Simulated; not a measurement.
# Yb: valence-band photoemission, part 3 of 4

Aim: the valence spectrum of Yb from He I to hard X-rays, and which orbitals make each feature.

DFT, PBE, plane-wave PAW, default files, scalar-relativistic (the session's first sound run).

So far. Step 3 (With spin–orbit coupling): No moment survives the cycle: this start ends non-magnetic. Step 4 (With a Hubbard U): No moment survives the cycle: this start ends non-magnetic.

### Step 5. With LDA

This step: DFT, LDA, plane-wave PAW, default files, scalar-relativistic.

The run is repeated with LDA on the same cell, to see how much the levels hang on the functional.

input.yaml reads:

```yaml
crystal:
  lattice:
    - [0.0, 2.7431, 2.7431]
    - [2.7431, 0.0, 2.7431]
    - [2.7431, 2.7431, 0.0]
  atoms:
    - { symbol: Yb, position: [0.0, 0.0, 0.0], spin: 1.0 }
magnetization:
  spin_polarized: true
kpoints:
  mp_grid: { grid: [14, 14, 14] }
  band_path:
    path:
      - [[0.0, 0.0, 0.0], [0.5, 0.0, 0.5], [0.625, 0.25, 0.625]]
      - [[0.375, 0.375, 0.75], [0.0, 0.0, 0.0], [0.5, 0.5, 0.5], [0.5, 0.25, 0.75], [0.5, 0.0, 0.5]]
    npoints: 15
scf:
  occupations: { method: fermi_dirac, width: 0.05 }
  n_extra_bands: 8
hamiltonian:
  xc: lda
  pseudopotentials: { kind: paw }
output:
  forces: true
  stress: true
  dos:
    projected: true
    de: 0.05
    e_range: [-36, 12]
    nscf_kmesh: { grid: [22, 22, 22] }
  fatbands: true
```

On the command line:

```bash
dft run input.yaml --threads 2 --pin off --max-ram 4096MiB --backend cpu --events-out ev --progress --plain --runs-dir out
```

Numbers of over 12 decimals in the logs are rounded to 6 here.

Output:

```text
[...]
Crystal: 1 atoms, lattice volume = 41.281 Å³
Basis set: ecut = 420 eV, 869 PW (Γ)
Bands: 20, of which v1, the nominal top of the filled ones, is band 12 counted from 1 (11 counted from 0)
Symmetry: 48 space group operations
[...]
k-points: 104 of 2744
[...]
Starting moments: Σ|m| = 1 μB on 1 of 1 site
[...]
SCF iter  14: F=-13560.483962 eV  HF=-13560.483962 eV  |F-HF|=7.52e-9  |Δ(HF+E_count)|=  8.59e-10  Δρ=2.23e-6 (↑2.06e-6 ↓2.23e-6)  dr2=6.62e-9  dr2_m=3.91e-12  M=0.000 μB ∫|m|=0.000 μB  ethr=1.45e-12  ⟨swp⟩=1.5  Hψ=12075  notcnv=0
SCF 1 converged in 14 iterations: F = -13560.483962 eV  dr2 = 6.62e-9
[...]
SCF converged after 14 iterations
Magnetization: 0.0000 μB (12.0000 up, 12.0000 down)
Absolute magnetization: 0.0000 μB (∫|ρ↑−ρ↓|, with the PAW one-centre terms)
[...]
Per-site moments (μB) at R_I (Å): [(1.2770480624412102e-6, 1.600223)]
Free energy (F): -13560.483962 eV
[...]
Internal energy: -13560.471244 eV  (E = F + TS)
E sigma→0 (E₀):  -13560.477603 eV
Entropy (-TS):   -0.012718 eV (-12.718 meV/atom)
Fermi energy:    8.798793 eV
[...]
--- Stress (GPa, compression-positive) ---
       -4.457536       0.000000      -0.000000
       -0.000000      -4.457536       0.000000
        0.000000       0.000000      -4.457536
  P = ⅓ Tr σ = -4.4575 GPa (-44.575 kbar)
--- Band table (eV; the first three rows and the last of 208) ---
  k-point 0 ↑: bands = [... 8 lower, 8.3901, 8.4691, 8.4691, 8.4691, 11.4203, 11.4203, 11.4203, 13.2442, ... 4 higher]
  k-point 1 ↑: bands = [... 8 lower, 8.3924, 8.4640, 8.4640, 8.4693, 11.2799, 11.4733, 11.4733, 13.1827, ... 4 higher]
  k-point 2 ↑: bands = [... 8 lower, 8.3986, 8.4507, 8.4507, 8.4697, 10.9224, 11.5938, 11.5938, 13.0707, ... 4 higher]
  k-point 103 ↓: bands = [... 8 lower, 8.4020, 8.4134, 8.4282, 8.7917, 9.3795, 9.6178, 11.2171, 14.7766, ... 4 higher]
```

Elapsed: 17 s, on 2 threads of Arm Neoverse V2, shared host; peak memory 0.46 GiB.

This step gave:

```
free energy                                    : -13560.4840 eV
energy at zero smearing                        : -13560.4776 eV
smearing term TS                               : 0.01272 eV
Fermi energy                                   : 8.799 eV
pressure                                       : -4.458 GPa
share of occupied states in no projected shell : 0.0015 of the occupied states in the window
DOS at the Fermi level                         : 0.7145 states/eV/cell
```

The electronic bands at the labelled points (eV, zero at the Fermi level; # counts the bands kept):

| point | up #6 | up #7 | up #8 | up #9 | down #6 | down #7 | down #8 | down #9 |
| --- | --- | --- | --- | --- | --- | --- | --- | --- |
| Γ | -0.33 | -0.33 | -0.33 | 2.62 | -0.33 | -0.33 | -0.33 | 2.62 |
| 0.47 of the way | -0.37 | -0.37 | -0.36 | 1.33 | -0.37 | -0.37 | -0.36 | 1.33 |
| X | -0.37 | -0.36 | -0.36 | 0.23 | -0.37 | -0.36 | -0.36 | 0.23 |
| 0.53 of the way | -0.37 | -0.35 | -0.34 | 0.27 | -0.37 | -0.35 | -0.34 | 0.27 |
| U | -0.37 | -0.35 | -0.13 | 0.10 | -0.37 | -0.35 | -0.13 | 0.10 |
| jump to K | -0.37 | -0.35 | -0.13 | 0.10 | -0.37 | -0.35 | -0.13 | 0.10 |
| 0.47 of the way | -0.38 | -0.37 | -0.34 | 1.18 | -0.38 | -0.37 | -0.34 | 1.18 |
| Γ | -0.33 | -0.33 | -0.33 | 2.62 | -0.33 | -0.33 | -0.33 | 2.62 |
| 0.53 of the way | -0.37 | -0.37 | -0.33 | 1.32 | -0.37 | -0.37 | -0.33 | 1.32 |
| L | -0.35 | -0.35 | -0.33 | 0.18 | -0.35 | -0.35 | -0.33 | 0.18 |
| 0.47 of the way | -0.36 | -0.35 | -0.32 | 0.07 | -0.36 | -0.35 | -0.32 | 0.07 |
| W | -0.39 | -0.37 | 0.06 | 0.69 | -0.39 | -0.37 | 0.06 | 0.69 |
| 0.47 of the way | -0.37 | -0.37 | -0.29 | 0.37 | -0.37 | -0.37 | -0.29 | 0.37 |
| X | -0.37 | -0.36 | -0.36 | 0.23 | -0.37 | -0.36 | -0.36 | 0.23 |

Of the projections kept (Yb s, Yb d, Yb f, not projected), the largest for each band there; the rest of the weight can lie on other orbitals:

| point | up #6 | up #7 | up #8 | up #9 | down #6 | down #7 | down #8 | down #9 |
| --- | --- | --- | --- | --- | --- | --- | --- | --- |
| Γ | Yb f 1.00 | Yb f 1.00 | Yb f 1.00 | Yb d 1.00 | Yb f 1.00 | Yb f 1.00 | Yb f 1.00 | Yb d 1.00 |
| X | Yb f 1.00 | Yb f 1.00 | Yb f 1.00 | Yb d 1.00 | Yb f 1.00 | Yb f 1.00 | Yb f 1.00 | Yb d 1.00 |
| U | Yb f 1.00 | Yb f 1.00 | Yb d 0.64 | Yb d 0.87 | Yb f 1.00 | Yb f 1.00 | Yb d 0.64 | Yb d 0.87 |
| K | Yb f 1.00 | Yb f 1.00 | Yb d 0.64 | Yb d 0.87 | Yb f 1.00 | Yb f 1.00 | Yb d 0.64 | Yb d 0.87 |
| Γ | Yb f 1.00 | Yb f 1.00 | Yb f 1.00 | Yb d 1.00 | Yb f 1.00 | Yb f 1.00 | Yb f 1.00 | Yb d 1.00 |
| L | Yb f 1.00 | Yb f 1.00 | Yb f 1.00 | not projected 0.91 | Yb f 1.00 | Yb f 1.00 | Yb f 1.00 | not projected 0.91 |

Maxima picked by a test of local sharpness, so broad peaks and shoulders can be missing; peaks within 0.45 eV of a curve's cut are left out. Valence peaks, by row:

| photon energy (eV) | binding energy (eV) | height (% of the maximum within 13 eV) | main shell | its share (%) |
| --- | --- | --- | --- | --- |
| 21.2 | 0.4 | 100 | Yb 4f | 78.46 |
| 150 | 0.4 | 100 | Yb 4f | 99.99 |
| 1487 | 24.1 | 5.792 | Yb 5p | 99.78 |
| 1487 | 0.4 | 100 | Yb 4f | 99.82 |
| 8048 | 24.1 | 148.7 | Yb 5p | 99.93 |
| 8048 | 0.4 | 100 | Yb 4f | 98.42 |

Spectra as before, but with a recipe of its own (widths, and in some runs the light), which changes peak heights and what is resolved: Gaussian 0.35 eV, Lorentzian 0.05 eV plus 0.03 times the binding energy, unpolarised light, analyser at 90°, Fermi edge at 20 K; some photon energies differ too.

Side by side:

| quantity | this run | base run | difference |
| --- | --- | --- | --- |
| DOS at the Fermi level (states/eV/cell) | 0.7145 | 0.8685 | -0.154 |

The starting moments have collapsed: the run ends non-magnetic.

### Step 6. With RPBE

This step: DFT, RPBE, plane-wave PAW, default files, scalar-relativistic.

The run is repeated with RPBE on the same cell, to see how much the levels hang on the functional.

Edit input.yaml of step 5 so:

```diff
@@ -20,3 +20,3 @@
 hamiltonian:
-  xc: lda
+  xc: rpbe
   pseudopotentials: { kind: paw }
```

Output:

```text
[...]
Crystal: 1 atoms, lattice volume = 41.281 Å³
Basis set: ecut = 420 eV, 869 PW (Γ), exchange–correlation on 54×54×54 points (8 copies of the dense FFT grid, shifted against one another)
Bands: 20, of which v1, the nominal top of the filled ones, is band 12 counted from 1 (11 counted from 0)
Symmetry: 48 space group operations
[...]
k-points: 104 of 2744
[...]
Starting moments: Σ|m| = 1 μB on 1 of 1 site
[...]
SCF iter  15: F=-13807.194138 eV  HF=-13807.194138 eV  |F-HF|=1.53e-9  |Δ(HF+E_count)|=  2.36e-10  Δρ=1.08e-6 (↑1.08e-6 ↓8.77e-7)  dr2=1.37e-9  dr2_m=1.55e-11  M=0.000 μB ∫|m|=0.000 μB  ethr=5.17e-11  ⟨swp⟩=3.0  Hψ=14417  notcnv=0
SCF 1 converged in 15 iterations: F = -13807.194138 eV  dr2 = 1.37e-9
[...]
SCF converged after 15 iterations
Magnetization: 0.0000 μB (12.0000 up, 12.0000 down)
Absolute magnetization: 0.0001 μB (∫|ρ↑−ρ↓|, with the PAW one-centre terms)
[...]
Per-site moments (μB) at R_I (Å): [(1.2897790146956941e-5, 1.600223)]
Free energy (F): -13807.194138 eV
[...]
Internal energy: -13807.178625 eV  (E = F + TS)
E sigma→0 (E₀):  -13807.186382 eV
Entropy (-TS):   -0.015513 eV (-15.513 meV/atom)
Fermi energy:    9.173548 eV
[...]
--- Stress (GPa, compression-positive) ---
       -0.952984       0.000000       0.000000
       -0.000000      -0.952984      -0.000000
        0.000000       0.000000      -0.952984
  P = ⅓ Tr σ = -0.9530 GPa (-9.530 kbar)
--- Band table (eV; the first three rows and the last of 208) ---
  k-point 0 ↑: bands = [... 8 lower, 8.7955, 8.8662, 8.8662, 8.8662, 11.9810, 11.9810, 11.9810, 13.8418, ... 4 higher]
  k-point 1 ↑: bands = [... 8 lower, 8.7977, 8.8613, 8.8613, 8.8664, 11.8280, 12.0337, 12.0337, 13.7756, ... 4 higher]
  k-point 2 ↑: bands = [... 8 lower, 8.8039, 8.8486, 8.8486, 8.8668, 11.4409, 12.1526, 12.1526, 13.6540, ... 4 higher]
  k-point 103 ↓: bands = [... 8 lower, 8.8052, 8.8179, 8.8385, 9.1824, 9.7983, 10.0029, 11.7837, 15.4500, ... 4 higher]
```

The job ended after 18 s (2 threads; peak memory 0.47 GiB; 34 s of CPU time).

This step gave:

* free energy: -13807.1941 eV
* energy at zero smearing: -13807.1864 eV
* smearing term TS: 0.01551 eV
* Fermi energy: 9.174 eV
* pressure: -0.9530 GPa
* share of occupied states in no projected shell: 0.002 of the occupied states in the window
* DOS at the Fermi level: 0.9551 states/eV/cell

Electronic bands along the path, in eV, zero at the Fermi level; # counts the bands kept:

| point | up #6 | up #7 | up #8 | up #9 | down #6 | down #7 | down #8 | down #9 |
| --- | --- | --- | --- | --- | --- | --- | --- | --- |
| Γ | -0.30 | -0.30 | -0.30 | 2.81 | -0.30 | -0.30 | -0.30 | 2.81 |
| 0.47 of the way | -0.34 | -0.34 | -0.34 | 1.46 | -0.34 | -0.34 | -0.34 | 1.46 |
| X | -0.33 | -0.32 | -0.32 | 0.33 | -0.33 | -0.32 | -0.32 | 0.33 |
| 0.53 of the way | -0.33 | -0.32 | -0.31 | 0.36 | -0.33 | -0.32 | -0.31 | 0.36 |
| U | -0.33 | -0.32 | -0.11 | 0.17 | -0.33 | -0.32 | -0.11 | 0.17 |
| jump to K | -0.33 | -0.32 | -0.11 | 0.17 | -0.33 | -0.32 | -0.11 | 0.17 |
| 0.47 of the way | -0.34 | -0.34 | -0.31 | 1.26 | -0.34 | -0.34 | -0.31 | 1.26 |
| Γ | -0.30 | -0.30 | -0.30 | 2.81 | -0.30 | -0.30 | -0.30 | 2.81 |
| 0.53 of the way | -0.34 | -0.34 | -0.30 | 1.40 | -0.34 | -0.34 | -0.30 | 1.40 |
| L | -0.31 | -0.31 | -0.30 | 0.10 | -0.31 | -0.31 | -0.30 | 0.10 |
| 0.47 of the way | -0.34 | -0.32 | -0.29 | 0.02 | -0.34 | -0.32 | -0.29 | 0.02 |
| W | -0.36 | -0.33 | 0.08 | 0.73 | -0.36 | -0.33 | 0.08 | 0.73 |
| 0.47 of the way | -0.34 | -0.33 | -0.26 | 0.45 | -0.34 | -0.33 | -0.26 | 0.45 |
| X | -0.33 | -0.32 | -0.32 | 0.33 | -0.33 | -0.32 | -0.32 | 0.33 |

Of the projections kept (Yb s, Yb d, Yb f, not projected), the largest for each band there; the rest of the weight can lie on other orbitals:

| point | up #6 | up #7 | up #8 | up #9 | down #6 | down #7 | down #8 | down #9 |
| --- | --- | --- | --- | --- | --- | --- | --- | --- |
| Γ | Yb f 1.00 | Yb f 1.00 | Yb f 1.00 | Yb d 1.00 | Yb f 1.00 | Yb f 1.00 | Yb f 1.00 | Yb d 1.00 |
| X | Yb f 1.00 | Yb f 1.00 | Yb f 1.00 | Yb d 1.00 | Yb f 1.00 | Yb f 1.00 | Yb f 1.00 | Yb d 1.00 |
| U | Yb f 1.00 | Yb f 1.00 | Yb d 0.67 | Yb d 0.85 | Yb f 1.00 | Yb f 1.00 | Yb d 0.67 | Yb d 0.85 |
| K | Yb f 1.00 | Yb f 1.00 | Yb d 0.67 | Yb d 0.85 | Yb f 1.00 | Yb f 1.00 | Yb d 0.67 | Yb d 0.85 |
| Γ | Yb f 1.00 | Yb f 1.00 | Yb f 1.00 | Yb d 1.00 | Yb f 1.00 | Yb f 1.00 | Yb f 1.00 | Yb d 1.00 |
| L | Yb f 1.00 | Yb f 1.00 | Yb f 1.00 | not projected 0.85 | Yb f 1.00 | Yb f 1.00 | Yb f 1.00 | not projected 0.85 |

The DOS has structure finer than the step of the table below, so its rows give means over 1 eV, whole bins alone (the curve runs from -25.7 to 6.17 eV). Peaks (eV: height): total -24.1: 32.5, -0.3: 80.8; Yb 4f -0.3: 80.2; Yb 5d 0.4: 2.00, 1.1: 1.79, 3.0: 2.12, 3.4: 2.17; Yb 6s -1.6: 0.206, 1.3: 0.138, 5.1: 0.536; Yb 6p* 0.1: 0.281, 1.3: 0.294, 5.1: 0.567, 6.1: 0.403.

* holds the states left over by the projection beside any projected weight of its own. DOS against E, zero at the Fermi level; means over each step; values in states/eV/cell:

| E (eV) | total | Yb 4f | Yb 5d | Yb 6s | Yb 6p* | Yb 5p |
| --- | --- | --- | --- | --- | --- | --- |
| -25 | 0 | 0 | 0 | 0 | 0 | 0 |
| -24 | 6.00 | 3.2e-4 | 0.0515 | 0.00905 | 0 | 5.94 |
| -23 | 0 | 0 | 0 | 0 | 0 | 0 |
| -22 | 0 | 0 | 0 | 0 | 0 | 0 |
| -21 | 0 | 0 | 0 | 0 | 0 | 0 |
| -20 | 0 | 0 | 0 | 0 | 0 | 0 |
| -19 | 0 | 0 | 0 | 0 | 0 | 0 |
| -18 | 0 | 0 | 0 | 0 | 0 | 0 |
| -17 | 0 | 0 | 0 | 0 | 0 | 0 |
| -16 | 0 | 0 | 0 | 0 | 0 | 0 |
| -15 | 0 | 0 | 0 | 0 | 0 | 0 |
| -14 | 0 | 0 | 0 | 0 | 0 | 0 |
| -13 | 0 | 0 | 0 | 0 | 0 | 0 |
| -12 | 0 | 0 | 0 | 0 | 0 | 0 |
| -11 | 0 | 0 | 0 | 0 | 0 | 0 |
| -10 | 0 | 0 | 0 | 0 | 0 | 0 |
| -9 | 0 | 0 | 0 | 0 | 0 | 0 |
| -8 | 0 | 0 | 0 | 0 | 0 | 0 |
| -7 | 0 | 0 | 0 | 0 | 0 | 0 |
| -6 | 0 | 0 | 0 | 0 | 0 | 0 |
| -5 | 0.0236 | 0 | 6.4e-4 | 0.0229 | 8.8e-5 | 0 |
| -4 | 0.180 | 0 | 0.0342 | 0.143 | 0.00222 | 0 |
| -3 | 0.318 | 2.8e-4 | 0.124 | 0.186 | 0.00743 | 0 |
| -2 | 0.536 | 0.00324 | 0.315 | 0.200 | 0.0177 | 0 |
| -1 | 1.53 | 0.818 | 0.550 | 0.136 | 0.0220 | 0 |
| 0 | 14.3 | 13.1 | 1.02 | 0.0436 | 0.106 | 0 |
| 1 | 1.76 | 0.0466 | 1.50 | 0.0721 | 0.138 | 0 |
| 2 | 0.999 | 0.0102 | 0.913 | 0.0515 | 0.0243 | 0 |
| 3 | 1.68 | 0.00469 | 1.58 | 0.0684 | 0.0359 | 0 |
| 4 | 1.14 | 0.00260 | 0.962 | 0.0859 | 0.0853 | 0 |
| 5 | 1.71 | 0.00186 | 1.17 | 0.281 | 0.258 | 0 |

This run's widths, added to any smearing of the DOS itself: Gaussian 0.2 eV, Lorentzian 0.05 eV plus 0.03 an eV of depth. Table of intensity by binding energy, zero at the Fermi level; values in % of the maximum within 13 eV:

| binding energy (eV) | 21.2 eV | 60 eV | 100 eV | 1486.7 eV | 9251.7 eV |
| --- | --- | --- | --- | --- | --- |
| 0 | 12.0 | 3.97 | 3.79 | 3.82 | 4.27 |
| 2 | 8.99 | 0.344 | 0.146 | 0.185 | 1.13 |
| 4 | 1.10 | 0.0586 | 0.0291 | 0.0388 | 0.487 |
| 6 | 0.0447 | 0.0154 | 0.0103 | 0.0116 | 0.0741 |
| 8 | 0.0194 | 0.0118 | 0.00604 | 0.00756 | 0.0797 |
| 10 | 0.0111 | 0.0116 | 0.00436 | 0.00629 | 0.0985 |
| 12 | - | 0.0135 | 0.00373 | 0.00632 | 0.131 |
| 14 | - | 0.0176 | 0.00378 | 0.00747 | 0.185 |
| 16 | - | 0.0260 | 0.00458 | 0.0103 | 0.285 |
| 18 | - | 0.0444 | 0.00684 | 0.0169 | 0.500 |
| 20 | - | 0.0962 | 0.0137 | 0.0357 | 1.10 |
| 22 | - | 0.354 | 0.0484 | 0.130 | 4.05 |
| 24 | - | 9.43 | 1.28 | 3.45 | 108 |

Spectra as before, but with a recipe of its own (widths, and in some runs the light), which changes peak heights and what is resolved: Gaussian 0.2 eV, Lorentzian 0.05 eV plus 0.03 times the binding energy, unpolarised light, analyser at 54.7°, Fermi edge at 300 K; some photon energies differ too.

The two runs compared:

| quantity | this run | base run | difference |
| --- | --- | --- | --- |
| DOS at the Fermi level (states/eV/cell) | 0.9551 | 0.8685 | 0.0866 |

### Step 7. A coarser DOS mesh

This step: DFT, PBE, plane-wave PAW, default files, scalar-relativistic.

A coarser mesh is cheaper; this run shows what it does to the DOS.

input.yaml, the sections that differ from step 6:

```yaml
kpoints:
  mp_grid: { grid: [14, 14, 14] }
hamiltonian:
  xc: pbe
  pseudopotentials: { kind: paw }
output:
  forces: true
  stress: true
  dos:
    projected: true
    de: 0.05
    e_range: [-36, 12]
    nscf_kmesh: { grid: [8, 8, 8] }
# crystal, magnetization, scf: as in step 6
```

Output:

```text
[...]
Crystal: 1 atoms, lattice volume = 41.281 Å³
Basis set: ecut = 420 eV, 869 PW (Γ), exchange–correlation on 54×54×54 points (8 copies of the dense FFT grid, shifted against one another)
Bands: 20, of which v1, the nominal top of the filled ones, is band 12 counted from 1 (11 counted from 0)
Symmetry: 48 space group operations
[...]
k-points: 104 of 2744
[...]
Starting moments: Σ|m| = 1 μB on 1 of 1 site
[...]
SCF iter  14: F=-13794.987818 eV  HF=-13794.987818 eV  |F-HF|=2.14e-8  |Δ(HF+E_count)|=   6.92e-9  Δρ=3.19e-6 (↑3.08e-6 ↓3.19e-6)  dr2=1.40e-8  dr2_m=1.15e-11  M=0.000 μB ∫|m|=0.000 μB  ethr=1.02e-11  ⟨swp⟩=7.6  Hψ=20892  notcnv=0
SCF 1 converged in 14 iterations: F = -13794.987818 eV  dr2 = 1.40e-8
[...]
SCF converged after 14 iterations
Magnetization: 0.0000 μB (12.0000 up, 12.0000 down)
Absolute magnetization: 0.0000 μB (∫|ρ↑−ρ↓|, with the PAW one-centre terms)
[...]
Per-site moments (μB) at R_I (Å): [(8.33966106656076e-6, 1.600223)]
Free energy (F): -13794.987818 eV
[...]
Internal energy: -13794.972694 eV  (E = F + TS)
E sigma→0 (E₀):  -13794.980256 eV
Entropy (-TS):   -0.015124 eV (-15.124 meV/atom)
Fermi energy:    9.062416 eV
[...]
--- Stress (GPa, compression-positive) ---
       -2.148768       0.000000       0.000000
        0.000000      -2.148768      -0.000000
       -0.000000       0.000000      -2.148768
  P = ⅓ Tr σ = -2.1488 GPa (-21.488 kbar)
--- Band table (eV; the first three rows and the last of 208) ---
  k-point 0 ↑: bands = [... 8 lower, 8.6808, 8.7527, 8.7527, 8.7527, 11.8053, 11.8053, 11.8053, 13.6566, ... 4 higher]
  k-point 1 ↑: bands = [... 8 lower, 8.6830, 8.7477, 8.7477, 8.7528, 11.6565, 11.8582, 11.8582, 13.5919, ... 4 higher]
  k-point 2 ↑: bands = [... 8 lower, 8.6892, 8.7347, 8.7347, 8.7532, 11.2790, 11.9778, 11.9778, 13.4733, ... 4 higher]
  k-point 103 ↓: bands = [... 8 lower, 8.6908, 8.7032, 8.7233, 9.0649, 9.6689, 9.8847, 11.6024, 15.2369, ... 4 higher]
```

Run time: 9 s. Hardware: 2 threads; peak memory 0.41 GiB.

Numbers from this step:

```yaml
free_energy: -13794.9878 eV
energy_at_zero_smearing: -13794.9803 eV
smearing_term_ts: 0.01512 eV
fermi_energy: 9.062 eV
pressure: -2.149 GPa
share_of_occupied_states_in_no_projected_shell: 0.0018 of the occupied states in the window
dos_at_the_fermi_level: 0.1173 states/eV/cell
```

The DOS has structure finer than the step of the table below, so its rows give means over 2 eV, whole bins alone (the curve runs from -25.7 to 6.12 eV). Peaks (eV: height): total -24.1: 39.1, -0.4: 105; Yb 4f -0.4: 103; Yb 5d 0.4: 2.41, 1.1: 1.85, 3.3: 2.75, 6.0: 2.26; Yb 6s -1.7: 0.240, 3.2: 0.177, 5.1: 0.757, 6.0: 0.703; Yb 6p* -0.4: 0.146, 0.2: 0.303, 1.2: 0.339, 5.0: 0.562.

* holds the states left over by the projection beside any projected weight of its own. DOS against E, zero at the Fermi level; means over each step; values in states/eV/cell:

| E (eV) | total | Yb 4f | Yb 5d | Yb 6s | Yb 6p* | Yb 5p |
| --- | --- | --- | --- | --- | --- | --- |
| -24 | 3.00 | 1.6e-4 | 0.0261 | 0.00459 | 0 | 2.97 |
| -22 | 0 | 0 | 0 | 0 | 0 | 0 |
| -20 | 0 | 0 | 0 | 0 | 0 | 0 |
| -18 | 0 | 0 | 0 | 0 | 0 | 0 |
| -16 | 0 | 0 | 0 | 0 | 0 | 0 |
| -14 | 0 | 0 | 0 | 0 | 0 | 0 |
| -12 | 0 | 0 | 0 | 0 | 0 | 0 |
| -10 | 0 | 0 | 0 | 0 | 0 | 0 |
| -8 | 0 | 0 | 0 | 0 | 0 | 0 |
| -6 | 0 | 0 | 0 | 0 | 0 | 0 |
| -4 | 0.165 | 0 | 0.0407 | 0.121 | 0.00251 | 0 |
| -2 | 0.569 | 0.0176 | 0.338 | 0.198 | 0.0162 | 0 |
| 0 | 8.11 | 6.96 | 1.01 | 0.0610 | 0.0777 | 0 |
| 2 | 1.30 | 0.0165 | 1.16 | 0.0592 | 0.0633 | 0 |
| 4 | 1.50 | 0.00346 | 1.25 | 0.128 | 0.119 | 0 |

The two runs compared:

| quantity | this run | base run | difference |
| --- | --- | --- | --- |
| DOS at the Fermi level (states/eV/cell) | 0.1173 | 0.8685 | -0.751 |

(Part 3 of 4 ends here.)

[Logs are printed without paths, hosts, clocks, repeated set-up lines and the standing remarks that a program may print on its own settings, such as how far it seeks lower states.]

[Hosts, paths, dates, database ids (printed as entryN), source tags and the programs' standing remarks are cut or masked in the printed files.]

[Maps of the electrostatic potential energy from the program leave out the sawtooth potential of an applied field or a dipole correction, so their vacuum need not be flat; work functions include it.]

[Peak lists hold at most the 14 tallest peaks of each spectrum; further lines can be left out.]
